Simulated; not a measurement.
# SiO2 (P3_221): Si_i (8-fold void), q = +1, part 2 of 2

One charge state (+1) of a self-interstitial in SiO2 (P3_221), run in a cell of 72 host atoms with 1 Si put in.

Plane-wave PAW DFT, PBEsol; relaxation and single points of a defect supercell at fixed charge in a uniform background.

So far: The starting structure; Geometry, PBEsol.

### Step 2. Geometry, PBEsol (continued)

Level of this step: plane-wave PAW DFT, PBEsol; relaxation of all atoms of a defect supercell at fixed charge in a uniform background.

Step by step:

| step | energy less that of the first step (eV) | largest force component (eV/Å) |
| --- | --- | --- |
| 1 | 0.0000 | 4.5929 |
| 2 | -2.1815 | 2.7732 |
| 3 | -3.9502 | 0.4769 |
| 4 | -3.9284 | 0.9570 |
| 5 | -4.1195 | 0.3427 |
| 6 | -4.1590 | 0.2771 |
| 7 | -4.1430 | 0.4216 |
| 8 | -4.1771 | 0.1104 |
| 9 | -4.1908 | 0.0752 |
| 10 | -4.1936 | 0.1614 |
| 11 | -4.1973 | 0.0324 |
| 12 | -4.1912 | 0.2491 |
| 13 | -4.1985 | 0.0123 |

Relaxation steps 4, 7, 12 were tried and not accepted.

The atoms that moved most (Å, from the sites as typed, ahead of the random displacement, the mean shift of all atoms taken out):

| atom | dx | dy | dz | length |
| --- | --- | --- | --- | --- |
| O7 | 0.337 | -0.024 | 0.122 | 0.359 |
| O59 | -0.145 | -0.303 | -0.123 | 0.358 |
| O15 | 0.196 | 0.211 | 0.203 | 0.352 |
| O45 | -0.279 | -0.064 | -0.198 | 0.348 |
| O4 | 0.098 | -0.239 | 0.138 | 0.293 |
| O23 | 0.210 | -0.139 | -0.142 | 0.289 |
| O53 | 0.160 | -0.198 | -0.137 | 0.289 |
| O61 | 0.017 | -0.251 | 0.140 | 0.288 |

The largest force component ends at 0.0123 eV/Å, within the tolerance of 0.02 eV/Å. The energy fell by 4.20 eV, counted from the randomly displaced start.

Neighbours of Si73 at the end:

| atom | distance (Å) |
| --- | --- |
| O4 | 1.944 |
| O53 | 1.948 |
| Si11 | 2.628 |
| Si39 | 2.642 |
| O7 | 2.662 |
| O59 | 2.671 |
| O15 | 2.701 |
| O45 | 2.705 |

### Step 3. Single point

The relaxed structure is kept and the sampling changed to a 2×2×2 shifted mesh. This run also reports how far each state near the gap is spread, and the spin density at the nuclei.

The sampling is now a 2×2×2 shifted mesh.

The input, qp1_M1.point/input.yaml:

```yaml
crystal:
  checkpoint: "../qp1_M1.relax.run"
  host: checkpoint
total_charge: 1
basis:
  ecutwfc: 420
  xc_grid: 2
hamiltonian:
  xc: pbesol
kpoints:
  mp_grid: { grid: [2, 2, 2], shift: [0.5, 0.5, 0.5] }
magnetization:
  spin_polarized: true
  initial_magnetization: 1
  spin_locking: { lock_magnetization: hard }
scf:
  occupations: { method: fermi_dirac, width: 0.01 }
  max_iter: 100
output:
  forces: true
  eigenvalues: true
  charged_corrections:
    epsilon: [2.49, 2.49, 2.52]
    static_epsilon: [4.62, 4.62, 4.85]
    defect_position: [1.0, 0.173757, 0.416667]
  eigenstates: { localisation: true }
  populations: true
  efg: {}
checkpoint:
  read: "../qp1_M1.relax.run"
  write: "../qp1_M1.point.run"
  compress: false
  write_wavefunctions: false
  write_every: 100000
```

Command:

```
dft run input.yaml --threads 8 --pin off --max-ram 22609MiB --backend cpu --events-out ev --progress --plain --runs-dir out
```

Numbers of over 12 decimals in the logs are rounded to 6 here.

What it wrote:

```text
[...]
crystal.checkpoint: the structure is that of <dir>, a `relax` run, at its step 13: its result, under pbesol at a charge of 1 e; 73 atoms read, 0 with a starting moment; crystal.structure_sha256 for this input is
[...]
Crystal: 73 atoms, lattice volume = 922.944 Å³
Basis set: ecut = 420 eV, 18049 PW (Γ), exchange–correlation on 144×144×150 points (8 copies of the dense FFT grid, shifted against one another)
Bands: 267, of which v1, the nominal top of the filled ones, is band 194 counted from 1 (193 counted from 0)
Symmetry: 1 space group operations
[...]
k-points: 4 of 8 (time reversal used)
[...]
Stability of the state it starts from, as read at its close in the collinear treatment: not read negative (Ritz values of 1 − χ₀K, real part plus size of imaginary part, from 1.0 to 1.3, by its mixing steps under no symmetry); [...]
Starting moments: Σ|m| = 1 μB on 73 of 73 sites; this step starts from the density that it was given
[...]
iter 1 solved again at ethr=5.39e-7 eV; its pass at ethr=3.10e-3 eV (dr2=2.08e-3 eV) is discarded
[...]
SCF iter   6: F=-42540.638635 eV  HF=-42540.638635 eV  |F-HF|=2.75e-9  |Δ(HF+E_count)|=   4.29e-9  Δρ=3.37e-7 (↑3.37e-7 ↓3.35e-7)  dr2=3.60e-9  dr2_m=1.85e-10  M=1.000 μB ∫|m|=1.090 μB  ethr=9.88e-12  ⟨swp⟩=3.2  Hψ=5132  notcnv=0
SCF 1 converged in 6 iterations: F = -42540.638635 eV  dr2 = 3.60e-9
[...]
SCF converged after 6 iterations
[...]
Magnetization: 1.0000 μB (194.0000 up, 193.0000 down)
Absolute magnetization: 1.0952 μB (∫|ρ↑−ρ↓|, with the PAW one-centre terms)
[...]
Per-site moments (μB) at R_I (Å): [(0.000400847, 0.660072), (3.238042621293266e-6, 0.666284), (0.00125886, 0.664588), [... 70 left out ...]
Free energy (F): -42540.638635 eV
[...]
Internal energy: -42540.638635 eV  (E = F + TS)
E sigma→0 (E₀):  -42540.638635 eV
Fermi energy:    6.321969 (↑ 7.045018, ↓ 5.259447) eV
[...]
--- Forces (eV/Å), atoms counted from 1 ---
  atom   1  Si     0.00105915    -0.00930562     0.00080943
  atom   2  Si    -0.00095623     0.00055274    -0.00304364
  [... 1 atom left out ...]
  atom   4  O     -0.00218128     0.01353115     0.02000357
  [... 2 atoms left out ...]
  atom   7  O     -0.00413972     0.00646878     0.00688830
  [... 3 atoms left out ...]
  atom  11  Si     0.00549127    -0.00802929     0.01462388
  [... 3 atoms left out ...]
  atom  15  O      0.00838978    -0.00116283    -0.01744674
  [... 23 atoms left out ...]
  atom  39  Si    -0.01390987     0.00612731    -0.00819208
  [... 5 atoms left out ...]
  atom  45  O      0.00658459    -0.00336071    -0.00037942
  [... 7 atoms left out ...]
  atom  53  O      0.00632204    -0.00039151     0.00343132
  [... 5 atoms left out ...]
  atom  59  O      0.00655811    -0.00909959     0.00896222
  [... 13 atoms left out ...]
  atom  73  Si    -0.01121529    -0.00488657    -0.00553929
  max |Σ_I F_I| component: 3.36e-5 eV/Å
--- PAW observables at the nuclei: V_zz in 10²¹ V/m², potentials from the cell's mean, atoms counted from 1 ---
  atom   1  Si V_zz =    +4.298402   η = 0.3537   by run symmetry: allowed
            electrostatic potential = -1354.370982 V   contact ρ = 12752.509757 e/Å³   contact ρ_s (e/Å³): all electrons +0.011491, valence +0.012144
  [... 4 lines on atoms farther from the defect left out ...]
  atom   4  O  V_zz =    -8.371960   η = 0.7235   by run symmetry: allowed
[...]
atom   7  O  V_zz =    +9.872035   η = 0.0459   by run symmetry: allowed
[...]
atom  11  Si V_zz =    +1.400749   η = 0.5420   by run symmetry: allowed
[...]
atom  15  O  V_zz =    +9.310268   η = 0.2404   by run symmetry: allowed
[...]
atom  39  Si V_zz =    +1.441606   η = 0.4532   by run symmetry: allowed
[...]
atom  45  O  V_zz =    +9.333307   η = 0.2395   by run symmetry: allowed
[...]
atom  53  O  V_zz =    -8.372199   η = 0.7209   by run symmetry: allowed
[...]
atom  59  O  V_zz =    +9.866619   η = 0.0441   by run symmetry: allowed
[...]
atom  73  Si V_zz =   -11.649271   η = 0.1582   by run symmetry: allowed
[...]
F Makov-Payne    = n/a  (the rows are of the electrons' constant alone; dft place-levels tells what screens the charge)
[...]
--- Band table (eV; the first three rows and the last of 8) ---
[...]
[... further k-points left out ...]
--- Löwdin populations: 73 sites ---
  site symbol       q [e]    m [muB]
     0     Si      2.2500     0.0018
     1     Si      2.2273     0.0000
  [... 1 atom left out ...]
     3      O      6.6903     0.0029
  [... 2 atoms left out ...]
     6      O      6.7655     0.0304
  [... 3 atoms left out ...]
    10     Si      2.3304     0.0358
  [... 3 atoms left out ...]
    14      O      6.7390     0.0559
  [... 23 atoms left out ...]
    38     Si      2.3257     0.0333
  [... 5 atoms left out ...]
    44      O      6.7396     0.0549
  [... 7 atoms left out ...]
    52      O      6.6906     0.0029
  [... 5 atoms left out ...]
    58      O      6.7656     0.0306
  [... 13 atoms left out ...]
    72     Si      3.4059     0.5990
  spilling = 0.013706 (of n_electrons = 387.000000)
```

It took 2.2 min on 8 threads of Arm Neoverse V2, shared host; peak memory 8.1 GiB; 13 min of CPU time.

Under PBEsol at a 2×2×2 shifted mesh the largest force component on this structure is 0.02 eV/Å.

States next to the filling edge at the first k-point, on the run's own zero (eigenstates.tsv). The participation number counts the atoms that a state is spread over, of 73; bands count from 0.

| spin | band | energy (eV) | occupation | participation | largest share on | share |
| --- | --- | --- | --- | --- | --- | --- |
| down | 187 | 2.415 | 1.00 | 30.5 | O31 | 0.07 |
| down | 188 | 2.449 | 1.00 | 31.8 | O36 | 0.06 |
| down | 189 | 2.507 | 1.00 | 27.0 | O24 | 0.08 |
| down | 190 | 2.553 | 1.00 | 30.2 | O71 | 0.07 |
| down | 191 | 2.594 | 1.00 | 31.0 | O32 | 0.05 |
| down | 192 | 3.755 | 1.00 | 4.8 | Si73 | 0.41 |
| down | 193 | 6.760 | 0.00 | 4.9 | Si73 | 0.42 |
| down | 194 | 8.500 | 0.00 | 6.7 | Si73 | 0.35 |
| down | 195 | 8.654 | 0.00 | 6.5 | Si73 | 0.36 |
| down | 196 | 9.224 | 0.00 | 64.3 | Si73 | 0.05 |
| down | 197 | 9.874 | 0.00 | 56.2 | O63 | 0.03 |
| up | 188 | 2.443 | 1.00 | 31.8 | O36 | 0.06 |
| up | 189 | 2.503 | 1.00 | 26.4 | O24 | 0.08 |
| up | 190 | 2.549 | 1.00 | 30.3 | O71 | 0.07 |
| up | 191 | 2.591 | 1.00 | 30.6 | O71 | 0.05 |
| up | 192 | 3.441 | 1.00 | 5.6 | Si73 | 0.36 |
| up | 193 | 5.870 | 1.00 | 4.7 | Si73 | 0.43 |
| up | 194 | 8.237 | 0.00 | 5.2 | Si73 | 0.41 |
| up | 195 | 8.551 | 0.00 | 6.1 | Si73 | 0.37 |
| up | 196 | 9.179 | 0.00 | 68.0 | Si73 | 0.03 |
| up | 197 | 9.831 | 0.00 | 56.6 | Si73 | 0.05 |
| up | 198 | 9.874 | 0.00 | 59.7 | O15 | 0.03 |

Under PBEsol at the first k-point of a 2×2×2 shifted mesh, the highest filled state is spin up, spread over 5 of 73 atoms, and the lowest empty one, 0.89 eV above it, is spin down, spread over 5 of 73 atoms.

Valence electrons by atom (Löwdin), nearest atoms first, with the excess over far atoms of the same element, which can also hold differences between inequivalent host sites (the log counts sites from 0):

| atom | distance from the centre (Å) | electrons | excess |
| --- | --- | --- | --- |
| Si73 | 0.09 | 3.406 | 1.177 |
| O4 | 2.00 | 6.690 | -0.078 |
| O53 | 2.01 | 6.691 | -0.078 |
| O59 | 2.61 | 6.766 | -0.003 |
| O7 | 2.61 | 6.765 | -0.003 |
| Si39 | 2.62 | 2.326 | 0.097 |
| Si11 | 2.62 | 2.330 | 0.101 |
| O45 | 2.69 | 6.740 | -0.029 |

The largest moments in the atoms' spheres: Si73 0.15, O15 0.05, O45 0.05, O5 0.04, O43 0.04, O59 0.02 μB.

Contact couplings A = (2/3) μ0 ge μB gN μN ρs / (2S h), for each element's most abundant magnetic isotope:

| atom | isotope | distance from the centre (Å) | contact spin density (e/Å³) | A (MHz) |
| --- | --- | --- | --- | --- |
| O59 | 17O | 2.61 | 0.458 | -41.2 |
| O7 | 17O | 2.61 | 0.456 | -40.9 |
| O15 | 17O | 2.70 | 0.331 | -29.8 |
| O45 | 17O | 2.69 | 0.328 | -29.5 |
| O5 | 17O | 2.92 | 0.223 | -20.0 |
| O43 | 17O | 2.91 | 0.216 | -19.4 |
| Si3 | 29Si | 3.80 | 0.0874 | -11.5 |
| Si65 | 29Si | 3.80 | 0.0843 | -11.1 |
| Si11 | 29Si | 2.62 | 0.0734 | -9.7 |
| Si39 | 29Si | 2.62 | 0.0544 | -7.2 |

### Step 4. Outcome

* charge: +1
* total moment: 1.00 μB, locked in the input
* energy gained in the first finished relaxation of this state as set up: 4.20 eV, from the start as set up
* largest displacement from the places given at the start: 0.36 Å
* neighbours of Si73: O 1.94, O 1.95, Si 2.63, Si 2.64, O 2.66, O 2.67, O 2.70, O 2.70 Å
* highest filled state at the first k-point: spin up, spread over 5 of 73 atoms
* lowest empty state at the first k-point: 0.89 eV above it, spin down, spread over 5 of 73 atoms
* largest contact hyperfine coupling: -41 MHz (17O, O59)

**Reading.** At charge +1 the cell relaxes by 4.20 eV from its start (a figure that depends in part on that start) in its first finished relaxation; after the last one (PBEsol) atoms stand up to 0.36 Å from the places given at the start; at the first k-point the highest filled state is spread over 5 of 73 atoms and the lowest empty one lies 0.89 eV above it. The energy fell by 4.198 eV from the randomly displaced start; against the sites as typed, O7 ends farthest off, by 0.36 Å, once the mean shift is taken out. Keep in mind: PBEsol makes the gap too small and tends to spread out bound carriers.

[Logs are printed without paths, hosts, clocks, repeated set-up lines and the standing remarks that a program may print on its own settings, such as how far it seeks lower states.]

[Hosts, paths, dates, database ids (printed as entryN), source tags and the programs' standing remarks are cut or masked in the printed files.]

[A defect's name tells the site on which it was built; relaxed atoms can leave that site.]

[For some hosts the program warned that the k-mesh of the response run may be too coarse for force constants and the static dielectric constant; such warnings are not shown here.]
